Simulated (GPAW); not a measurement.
# Near-edge structure at the Ti K edge of NaTiS2 (R3m), part 2 of 2

Aim: the near-edge shape at the Ti K edge of NaTiS2 (R3m), and what the core hole does to it.

GPAW 26.7.0; X-ray absorption from dipole matrix elements to empty bands, plane-wave PAW LDA.

So far. Step 2 (Ground state of the crystal): The mesh shows no gap, so the system is treated as a metal and the core electron is put at the Fermi level (neutral cell). Step 3 (Spectrum without a core hole, Ti atom 1): Main maxima below 30 eV (height): 8.3 eV (1.95), 18.5 eV (1.42) and 28.1 eV (1.38). A K edge sees empty p states. The first eV above the zero hold little dipole weight, as the lowest empty bands are of d character; the main edge, of 4p character, rises through 0.6 near 5 eV above the zero.

## Step 5: Spectrum with XCH, Ti atom 1

The holes are 6.1 Å apart. In GPAW the data set carries the hole's charge, so charge=0 means a charged cell and charge=-1 a neutral one. The excited electron is kept in the cell, where it fills the lowest empty states and screens the hole. After the field has converged, empty bands are computed with the density fixed and the dipole matrix elements are summed.

Contents of xas.py:

```python
import numpy as np
from ase import Atoms
from ase.parallel import parprint, paropen
from gpaw import GPAW, PW, FermiDirac, Mixer, MixerDif, setup_paths
from gpaw.test import gen
setup_paths.insert(0, '.')
gen('Ti', name='fch1s', xcname='LDA', corehole=(1, 0, 1), write_xml=True)
from gpaw.mpi import world
world.barrier()

atoms = Atoms('Ti3S6Na3',
    cell=[[0, 6.08451377, 0],
     [5.26934349, 3.04225688, 0],
     [-1.75644783, -1.01408563, -6.79023947]],
    scaled_positions=[[0, 0.99775388, 0.99326164],
     [0.33333333, 0.33108721, 0.99326164],
     [0.66666667, 0.66442055, 0.99326164],
     [0, 0.40145353, 0.20436059],
     [0.33333333, 0.73478686, 0.20436059],
     [0.66666667, 0.0681202, 0.20436059],
     [0, 0.59437098, 0.78311294],
     [0.33333333, 0.92770431, 0.78311294],
     [0.66666667, 0.26103765, 0.78311294],
     [0, 0.1664236, 0.4992708],
     [0.33333333, 0.49975693, 0.4992708],
     [0.66666667, 0.83309027, 0.4992708]],
    pbc=True)
atoms.calc = calc = GPAW(legacy_gpaw=True, mode=PW(500, force_complex_dtype=True), xc='LDA', setups={0: 'fch1s'},
    kpts={'size': (4, 4, 3), 'gamma': True}, occupations=FermiDirac(0.1),
    charge=-1, mixer=Mixer(0.1, 5, 50), maxiter=150,
    convergence={'density': 0.0001, 'eigenstates': 1e-6}, txt='scf.txt')
energy = atoms.get_potential_energy() + calc.get_reference_energy()
ef = calc.get_fermi_level()
out = dict(energy=energy, fermi=ef, forces=atoms.get_forces().tolist())
parprint(f'all-electron energy {energy:.4f} eV, Fermi level {ef:.4f} eV')
ev = np.array([[calc.get_eigenvalues(k, s) for k in range(len(calc.get_ibz_k_points()))] for s in range(calc.get_number_of_spins())])
out['homo'], out['lumo'], out['counts'] = ev[ev < ef].max(), ev[ev > ef].min(), sorted(set((ev < ef).sum((0, 2)).tolist()))
out['filled'] = (ev[:, 0] < ef).sum(1).tolist()

from ase.units import Ha
from gpaw.xas import dipole_matrix_elements
nb = int(calc.get_number_of_electrons() / 2) + 147
top, nb = nb, nb + 8 + nb // 12
nscf = calc.fixed_density(kpts={'size': (4, 4, 3), 'gamma': True}, nbands=nb,
    convergence={'bands': top, 'eigenstates': 5e-3}, maxiter=60, txt='nscf.txt')
cell = atoms.cell.array
ops = [cell.T @ U.T @ np.linalg.inv(cell.T) for U in nscf.wfs.kd.symmetry.op_scc]
E = np.arange(-6, 34, 0.1)
fwhm = np.interp(E, [4, 25], [0.94, 3.5])
Y, X, zero, highest = 0, 0, 1e9, 1e9
for spin in range(nscf.get_number_of_spins()):
    wfs = nscf.wfs
    mine = wfs.bd.get_slice()  # this rank's bands
    A = dipole_matrix_elements(wfs.setups[0])
    eps = np.zeros((wfs.kd.nibzkpts, nb))
    d = np.zeros((3, A.shape[1], wfs.kd.nibzkpts, nb), complex)
    for kpt in wfs.kpt_u:
        if kpt.s == spin and 0 in kpt.P_ani:
            eps[kpt.k, mine] = kpt.eps_n * Ha
            d[:, :, kpt.k, mine] = (kpt.weight * wfs.nspins / 2) ** 0.5 * np.inner(A, kpt.P_ani[0])
    world.sum(eps)
    world.sum(d)
    T = np.einsum('amkn,bmkn->abkn', d, d.conj()).real
    T = sum(np.einsum('ai,ijkn,bj->abkn', R, T, R) for R in ops) / len(ops)
    empty = eps > ef
    zero, highest = min(zero, eps[empty].min()), min(highest, eps[:, top - 1].min())
    lines = [(eps, T, empty)] if spin == 0 else lines + [(eps, T, empty)]
for eps, T, empty in lines:
    f = np.einsum('aakn->akn', T).reshape(3, -1)
    x = eps.ravel() - zero
    w = np.interp(x, E, fwhm) / 2.35482
    g = np.exp(-0.5 * ((E[:, None] - x) / w) ** 2) / (w * (2 * np.pi) ** 0.5)
    Y = Y + (f * empty.ravel()) @ g.T
    X = X + (f * ~empty.ravel()) @ g.T
out.update(E=E.round(2).tolist(), xas=Y.tolist(), xes=X.tolist(), zero=zero, valid=highest - zero, nk=len(eps), nb=nb)
for i in range(0, len(E), 10):
    parprint(f'{E[i]:7.2f}', *(f'{v:10.3e}' for v in Y[:, i]))
import json
with paropen('out.json', 'w') as f:
    json.dump(out, f)
```

Command:

```bash
> OMP_NUM_THREADS=1 mpirun -n 4 gpaw python xas.py
```

Numbers of over 12 decimals in the logs are rounded to 6 here.

The program printed:

```text
Input parameters:
  charge: -1
  convergence: {density: 0.0001,
                eigenstates: 1e-06}
  kpts: {gamma: True,
         size: (4, 4, 3)}
  maxiter: 150
  mixer: {backend: pulay,
          beta: 0.1,
          method: separate,
          nmaxold: 5,
          weight: 50}
  mode: {ecut: 500.0,
         force_complex_dtype: True,
         name: pw}
  occupations: {fixmagmom: False,
                name: fermi-dirac,
                width: 0.1}
  setups: {0: fch1s}

Initialize ...

[... PAW data sets ...]

Reference energy: -142683.137129  # eV

Spin-paired calculation

[... convergence settings ...]
Symmetries present (total): 1
  [... symmetry matrices ...]

48 k-points: 4 x 4 x 3 Monkhorst-Pack grid + [1/8,1/8,0.000000]
26 k-points in the irreducible part of the Brillouin zone
       k-points in crystal coordinates                weights
   0:     0.00000000    0.00000000    0.00000000          1/48
   1:     0.00000000    0.00000000    0.33333333          2/48
   2:     0.00000000    0.25000000   -0.33333333          2/48
   3:     0.00000000    0.25000000    0.00000000          2/48
   4:     0.00000000    0.25000000    0.33333333          2/48
   5:     0.00000000    0.50000000    0.00000000          1/48
   6:     0.00000000    0.50000000    0.33333333          2/48
   7:     0.25000000   -0.25000000   -0.33333333          2/48
   8:     0.25000000   -0.25000000    0.00000000          2/48
   9:     0.25000000   -0.25000000    0.33333333          2/48
          ...
  25:     0.50000000    0.50000000    0.33333333          2/48

Wave functions: Plane wave expansion
  Cutoff energy: 500.000 eV
  Number of coefficients (min, max): 5501, 5552
  Pulay-stress correction: 0.000000 eV/Ang^3 (de/decut=0.000000)
  Using FFTW library
  Wavefunction extrapolation:
    Improved wavefunction reuse through dual PAW basis

Occupation numbers: Fermi-Dirac:
  width: 0.1000  # eV

Eigensolver
   Davidson(niter=2)

Densities:
  Coarse grid: 32*32*40 grid
  Fine grid: 64*64*80 grid
  Total Charge: 0.000000

Density mixing:
  Method: separate
  Backend: pulay
  Linear mixing parameter: 0.1
  old densities: 5
  Width of damping distribution: 1.1
  Damping of long wavelength oscillations: 50

[... Hamiltonian set-up ...]
Number of atoms: 12
Number of atomic orbitals: 84
Number of bands in calculation: 61
Number of valence electrons: 94
Bands to converge: occupied

... initialized

Initializing position-dependent things.

Density initialized from atomic densities
Creating initial wave functions:
  61 bands from LCAO basis set

         S        S
                   Na
            S
             Na
         S        S
       Na     Ti
            S
        Ti       Ti

Atomic positions and initial magnetic moments

Positions:
   0 Ti     3.512896    2.028171   -6.744484    ( 0.0000,  0.0000,  0.0000)
   1 Ti    -0.000000    2.028171   -6.744484    ( 0.0000,  0.0000,  0.0000)
   2 Ti     1.756448    5.070428   -6.744484    ( 0.0000,  0.0000,  0.0000)
   3 S      1.756448    1.014086   -1.387657    ( 0.0000,  0.0000,  0.0000)
   4 S      3.512896    4.056342   -1.387657    ( 0.0000,  0.0000,  0.0000)
   5 S      0.000000    4.056343   -1.387657    ( 0.0000,  0.0000,  0.0000)
   6 S      1.756448    1.014086   -5.317524    ( 0.0000,  0.0000,  0.0000)
   7 S      3.512896    4.056342   -5.317524    ( 0.0000,  0.0000,  0.0000)
   8 S      0.000000    4.056343   -5.317524    ( 0.0000,  0.0000,  0.0000)
   9 Na    -0.000000   -0.000000   -3.390168    ( 0.0000,  0.0000,  0.0000)
  10 Na     1.756448    3.042257   -3.390168    ( 0.0000,  0.0000,  0.0000)
  11 Na     3.512896    6.084514   -3.390168    ( 0.0000,  0.0000,  0.0000)

Unit cell:
           periodic     x           y           z      points  spacing
  1. axis:    yes    0.000000    6.084514    0.000000    32     0.1647
  2. axis:    yes    5.269343    3.042257    0.000000    32     0.1594
  3. axis:    yes   -1.756448   -1.014086   -6.790239    40     0.1698

  Lengths:   6.084514   6.084514   7.086666
  Angles:  106.630318  98.227137  60.000000

Effective grid spacing dv^(1/3) = 0.1745

iter:   1  -109.013951
iter:   2   -89.367479   -0.59  -1.04
iter:   3   -84.786794   -1.45  -1.24
iter:   4   -84.608183   -2.45  -1.35
iter:   5   -84.023674   -1.14  -1.37
iter:   6   -85.555194   -1.49  -1.54
iter:   7   -83.902705   -1.85  -1.48
iter:   8   -83.810238   -3.06  -1.73
iter:   9   -83.790923   -1.92  -1.82
iter:  10   -83.714742   -2.71  -2.04
iter:  11   -83.710989   -3.63  -2.65
iter:  12   -83.710186c  -4.21  -2.68
iter:  13   -83.711006c  -4.31  -2.74
iter:  14   -83.710464c  -4.93  -2.89
iter:  15   -83.710258c  -5.50  -3.34
iter:  16   -83.709998c  -5.31  -3.53
iter:  17   -83.710018c  -6.49c -3.86
iter:  18   -83.710015c  -7.02c -3.91
iter:  19   -83.710021c  -7.53c -4.00c

Converged after 19 iterations.

Dipole moment: (-1.214002, -0.700905, -4.781479) |e|*Ang

Energy contributions relative to reference atoms: (reference = -142683.137129)

Kinetic:        +71.640970
Potential:      -74.147201
External:        +0.000000
XC:             -80.691998
Entropy (-ST):   -0.258545
Local:           -0.382520
SIC:             +0.000000
--------------------------
Free energy:    -83.839293
Extrapolated:   -83.710021

Showing only first 2 kpts
 Kpt  Band  Eigenvalues  Occupancy
  0    45      5.73232    1.43104
  0    46      5.73448    1.42221
  0    47      5.73793    1.40791
  0    48      6.24959    0.02812

  1    45      5.73460    1.42172
  1    46      5.73591    1.41632
  1    47      6.05203    0.18647
[...]
Fermi level: 5.82455

No gap
No difference between direct/indirect transitions

Forces in eV/Ang:
  0 Ti    0.00006    0.00003   -0.04477
  1 Ti   -0.00008   -0.00041   -0.00656
  2 Ti   -0.00026    0.00022   -0.00656
  3 S    -0.14862   -0.08578    0.49006
  4 S     0.14824   -0.08541    0.49107
  5 S     0.00012    0.17105    0.49092
  6 S     0.15080    0.08704   -0.49450
  7 S    -0.00006   -0.17325   -0.49569
  8 S    -0.15012    0.08658   -0.49584
  9 Na   -0.00053   -0.00031    0.04778
 10 Na    0.00057   -0.00048    0.00877
 11 Na   -0.00013    0.00073    0.00877
Scalar-relativistic atomic LDA calculation for Ti (Titanium, Z=22)
Core hole in 1s state (1s occupation: 1.0)
600 radial gridpoints.
|------------------------------------------------|
|------------------------------------------------|
[... the atom generator's iteration count ...]

Energy contributions:
-------------------------
Kinetic:     +672.671614
XC:           -34.028348
Potential:  -1307.172598
-------------------------
Total:       -668.529332

state      eigenvalue         ekin         rmax
-----------------------------------------------
1s^1.0 :  -187.828620   240.500426        0.045
2s^2.0 :   -22.002726    43.832967        0.262
2p^6.0 :   -18.989232    43.629197        0.209
3s^2.0 :    -2.983269     9.467322        0.829
3p^6.0 :    -2.108060     8.391345        0.840
3d^2.0 :    -0.666650     5.344221        0.850
4s^2.0 :    -0.460559     1.379460        2.509
4p^0.0 :    -0.300118     0.992184        2.957
-----------------------------------------------
(units: Bohr and Hartree)

Generating PAW setup
Kinetic energy of the core from tauc = 593.006445
Cutoffs:
rc(s)=2.400
rc(p)=2.000
rc(d)=2.000
rc(vbar)=1.800
rc(comp)=2.300
rc(nct)=2.400

Kinetic energy of the core states: 589.941539
Charge: 1.0
Core electrons: 9.0
Valence electrons: 12.0
Pseudo-core charge: 0.000000
Shape function alpha=1.890
Pseudo-electron charge 5.350237
state    eigenvalue         norm
--------------------------------
3s(2) :    -2.983269     0.223229
4s(2) :    -0.460559     1.020774
3p(6) :    -2.108060     0.336604
4p(0) :    -0.300118     0.967107
3d(2) :    -0.666650     0.421304
*d    :     0.333350
--------------------------------

Diagonalizing with gridspacing h=0.050

state   all-electron     PAW
-------------------------------
3s:      -2.983269    -2.983558
3p:      -2.108060    -2.108705
3d:      -0.666650    -0.667242
*f:                   -0.026873
-------------------------------
all-electron energy -142766.8471 eV, Fermi level 5.8246 eV
[...]
31.00  4.576e-07  4.560e-07  5.029e-07
  32.00  3.969e-07  3.950e-07  4.946e-07
  33.00  3.720e-07  3.721e-07  4.812e-07
```

It took 2.3 min on 4 MPI ranks of Intel Xeon Platinum 8488C (Sapphire Rapids), shared host; peak memory 0.59 GiB.

The Ti K spectrum, Ti atom 1, excited-electron core hole (neutral cell) (energy from the lowest empty level; intensity scaled to a mean of 1 over the first 20 eV; polarised curves are means over the symmetry-equivalent atoms):

```csv
E (eV),isotropic,ε ⊥ c,ε ∥ c
-2.0,0.00,0.00,0.00
-1.5,0.00,0.00,0.00
-1.0,0.00,0.00,0.00
-0.5,0.01,0.01,0.00
0.0,0.05,0.06,0.01
0.5,0.10,0.13,0.02
1.0,0.09,0.13,0.02
1.5,0.08,0.09,0.05
2.0,0.11,0.10,0.12
2.5,0.11,0.12,0.10
3.0,0.09,0.12,0.04
3.5,0.24,0.31,0.09
4.0,0.42,0.54,0.19
4.5,0.42,0.47,0.32
5.0,0.51,0.47,0.60
5.5,0.89,0.75,1.16
6.0,1.15,0.96,1.51
6.5,1.17,1.10,1.32
7.0,1.45,1.52,1.30
7.5,1.81,2.01,1.40
8.0,1.94,2.21,1.41
8.5,1.93,2.18,1.44
9.0,1.79,1.92,1.52
9.5,1.53,1.50,1.60
10.0,1.25,1.10,1.53
10.5,1.02,0.86,1.36
11.0,0.91,0.74,1.24
11.5,0.90,0.74,1.21
12.0,0.94,0.83,1.17
12.5,1.00,0.96,1.09
13.0,1.04,1.05,1.00
13.5,1.05,1.09,0.95
14.0,1.06,1.11,0.97
14.5,1.10,1.14,1.02
15.0,1.16,1.19,1.09
15.5,1.21,1.23,1.17
16.0,1.25,1.26,1.24
16.5,1.28,1.26,1.30
17.0,1.31,1.29,1.35
17.5,1.35,1.33,1.39
18.0,1.40,1.38,1.42
18.5,1.42,1.41,1.43
19.0,1.41,1.40,1.43
19.5,1.37,1.36,1.41
20.0,1.32,1.30,1.37
20.5,1.27,1.25,1.31
21.0,1.21,1.20,1.24
21.5,1.16,1.16,1.17
22.0,1.13,1.13,1.12
22.5,1.10,1.12,1.07
23.0,1.08,1.10,1.04
23.5,1.06,1.09,1.01
24.0,1.05,1.07,0.99
24.5,1.05,1.07,1.00
25.0,1.07,1.09,1.03
25.5,1.12,1.14,1.08
26.0,1.18,1.20,1.14
26.5,1.25,1.28,1.19
27.0,1.30,1.34,1.23
27.5,1.33,1.37,1.24
28.0,1.32,1.37,1.22
28.5,1.29,1.34,1.19
29.0,1.24,1.29,1.15
29.5,1.19,1.22,1.12
30.0,1.13,1.14,1.10
30.5,1.07,1.06,1.09
31.0,1.02,0.99,1.09
31.5,0.97,0.91,1.08
32.0,0.93,0.86,1.07
```

Main maxima below 30 eV (height): 8.2 eV (1.95), 18.6 eV (1.42) and 27.7 eV (1.33). 

The total-energy difference is 4970.52 eV. One term is added: -22.68 eV, since the hole is spin-paired here and a spin-polarised one costs that much less in the free atom (computed apart). The photon energy is then 4947.84 eV. The tabulated edge of the element is 4966 eV. The functional leaves an error in such absolute values: in the free atom LDA prices this hole 13.2 eV below PBE (computed apart), and PBE is itself good to a few eV.

## Step 6: Spectrum with XCH, Ti atom 1

Another set-up is tried: limit of SCF steps to 8.

Changes to xas.py since step 5:

```diff
@@ -29,3 +29,3 @@
     kpts={'size': (4, 4, 3), 'gamma': True}, occupations=FermiDirac(0.1),
-    charge=-1, mixer=Mixer(0.1, 5, 50), maxiter=150,
+    charge=-1, mixer=Mixer(0.1, 5, 50), maxiter=8,
     convergence={'density': 0.0001, 'eigenstates': 1e-6}, txt='scf.txt')
@@ -43,3 +43,3 @@
 top, nb = nb, nb + 8 + nb // 12
-nscf = calc.fixed_density(kpts={'size': (4, 4, 3), 'gamma': True}, nbands=nb,
+nscf = calc.fixed_density(kpts={'size': (3, 3, 3), 'gamma': True}, nbands=nb,
     convergence={'bands': top, 'eigenstates': 5e-3}, maxiter=60, txt='nscf.txt')
```

The program printed:

```text
Input parameters:
  charge: -1
  convergence: {density: 0.0001,
                eigenstates: 1e-06}
  kpts: {gamma: True,
         size: (4, 4, 3)}
  maxiter: 8
  mixer: {backend: pulay,
          beta: 0.1,
          method: separate,
          nmaxold: 5,
          weight: 50}
  mode: {ecut: 500.0,
         force_complex_dtype: True,
         name: pw}
  occupations: {fixmagmom: False,
                name: fermi-dirac,
                width: 0.1}
  setups: {0: fch1s}

Initialize ...

[... PAW data sets ...]

Reference energy: -142683.137129  # eV

Spin-paired calculation

[...]
iter:   5   -84.023674   -1.14  -1.37
iter:   6   -85.555194   -1.49  -1.54
iter:   7   -83.902705   -1.85  -1.48
iter:   8   -83.810238   -3.06  -1.73

Did not converge!

Here are some tips:

1) Make sure the geometry and spin-state is physically sound.
2) Use less aggressive density mixing.
3) Solve the eigenvalue problem more accurately at each scf-step.
4) Use a smoother distribution function for the occupation numbers.
5) Try adding more empty states.
6) Use enough k-points.
7) Don't let your structure optimization algorithm take too large steps.
8) Solve the Poisson equation more accurately.
9) Better initial guess for the wave functions.

See details here:

Errorcode: 42
```

Elapsed: 36 s, on 4 MPI ranks; peak memory 0.33 GiB.

The step limit was set too low: the run stopped before it met its threshold, however near it may have come, and gives no result to build on.

## Step 7: With and without the hole

Both curves are counted from their own zero, so only the shift of weight within the empty states shows.

```csv
E (eV),no hole,XCH
-2.0,0.00,0.00
-1.0,0.00,0.00
0.0,0.05,0.05
1.0,0.09,0.09
2.0,0.12,0.11
3.0,0.11,0.09
4.0,0.45,0.42
5.0,0.55,0.51
6.0,1.08,1.15
7.0,1.46,1.45
8.0,1.93,1.94
9.0,1.75,1.79
10.0,1.31,1.25
11.0,0.97,0.91
12.0,0.87,0.94
13.0,1.05,1.04
14.0,1.10,1.06
15.0,1.11,1.16
16.0,1.19,1.25
17.0,1.30,1.31
18.0,1.41,1.40
19.0,1.41,1.41
20.0,1.32,1.32
21.0,1.23,1.21
22.0,1.16,1.13
23.0,1.09,1.08
24.0,1.04,1.05
25.0,1.06,1.07
26.0,1.18,1.18
27.0,1.32,1.30
28.0,1.37,1.32
29.0,1.33,1.24
30.0,1.22,1.13
31.0,1.09,1.02
32.0,1.00,0.93
```

With each curve scaled to its own mean, the area from −2 to 6 eV with the hole is 1.8 against 1.9, and the centre of weight from −1 to 20 eV moves by +0.0 eV (first and strongest maxima below 20 eV: 8.3 eV (1.95) and 18.5 eV (1.42) without the hole, 8.2 eV (1.95) and 18.6 eV (1.42) with it), a small effect on these measures.

## Step 8: Outcome

```yaml
absorber_and_edge: Ti K, atom 1 of the ground-state input (counted from 1)
surroundings: 6 S at 2.48 Å (octahedral, site symmetry 3m)
highest_intensity_below_24_ev: 8.2 eV above the zero, height 1.95
photon_energy_of_the_zero_with_the_added_terms: 4947.8 eV (raw 4970.5 eV; LDA puts this hole about 13 eV below PBE, itself good to a few eV)
```

**Reading.** The Ti K edge of atom 1, with 6 S at 2.48 Å (octahedral, site symmetry 3m), has its highest intensity of the first 24 eV at 8.2 eV above the zero, near 4956 eV in photon energy (LDA puts this hole about 13 eV below PBE, itself good to a few eV), 2.0 times the mean level of the first 20 eV (Gaussian full width 0.94 eV up to 4 eV, rising linearly to 3.5 eV at 25 eV). With each curve scaled to its own mean, the area from −2 to 6 eV with the hole is 1.8 against 1.9, and the centre of weight from −1 to 20 eV moves by +0.0 eV (first and strongest maxima below 20 eV: 8.3 eV (1.95) and 18.5 eV (1.42) without the hole, 8.2 eV (1.95) and 18.6 eV (1.42) with it), a small effect on these measures. At the Ti K edge of atom 1 polarisation matters most near 8.1 eV, where the curves differ by 0.8 on this scale. The primitive cell holds an odd number of electrons, so a spin-paired run has to come out metallic; that is right for a metal, but some such compounds are magnetic or distorted insulators. Quadrupole 1s→3d transitions, which feed the pre-edge, are not in the dipole spectrum. The holes are only 6.1 Å apart, so the shape is probably not converged with cell size; no larger cell was run here. The mesh is coarse (0.31 Å⁻¹ between points), so small maxima may be mesh ripples. Lifetime broadening is put in by hand, and intensities beyond about 20 eV depend on it and on the partial waves. The structure is a computed Materials Project entry and may be a hypothetical form.

[Banner, clock and machine lines of the logs are left out without a mark of their own.]

[Logs are printed without paths, hosts, clocks, repeated set-up lines and the standing remarks that a program may print on its own settings, such as how far it seeks lower states.]

[Hosts, paths, dates, database ids (printed as entryN), source tags and the programs' standing remarks are cut or masked in the printed files.]

[Lists of maxima count a maximum above −3 eV only where it reaches 4 % of the highest in the window and stands out from its surroundings by 2 % of it (1.5 % where it reaches 55 %); shoulders and weaker maxima are passed over, and of the rest the first, up to two pre-edge ones and the few strongest are named.]
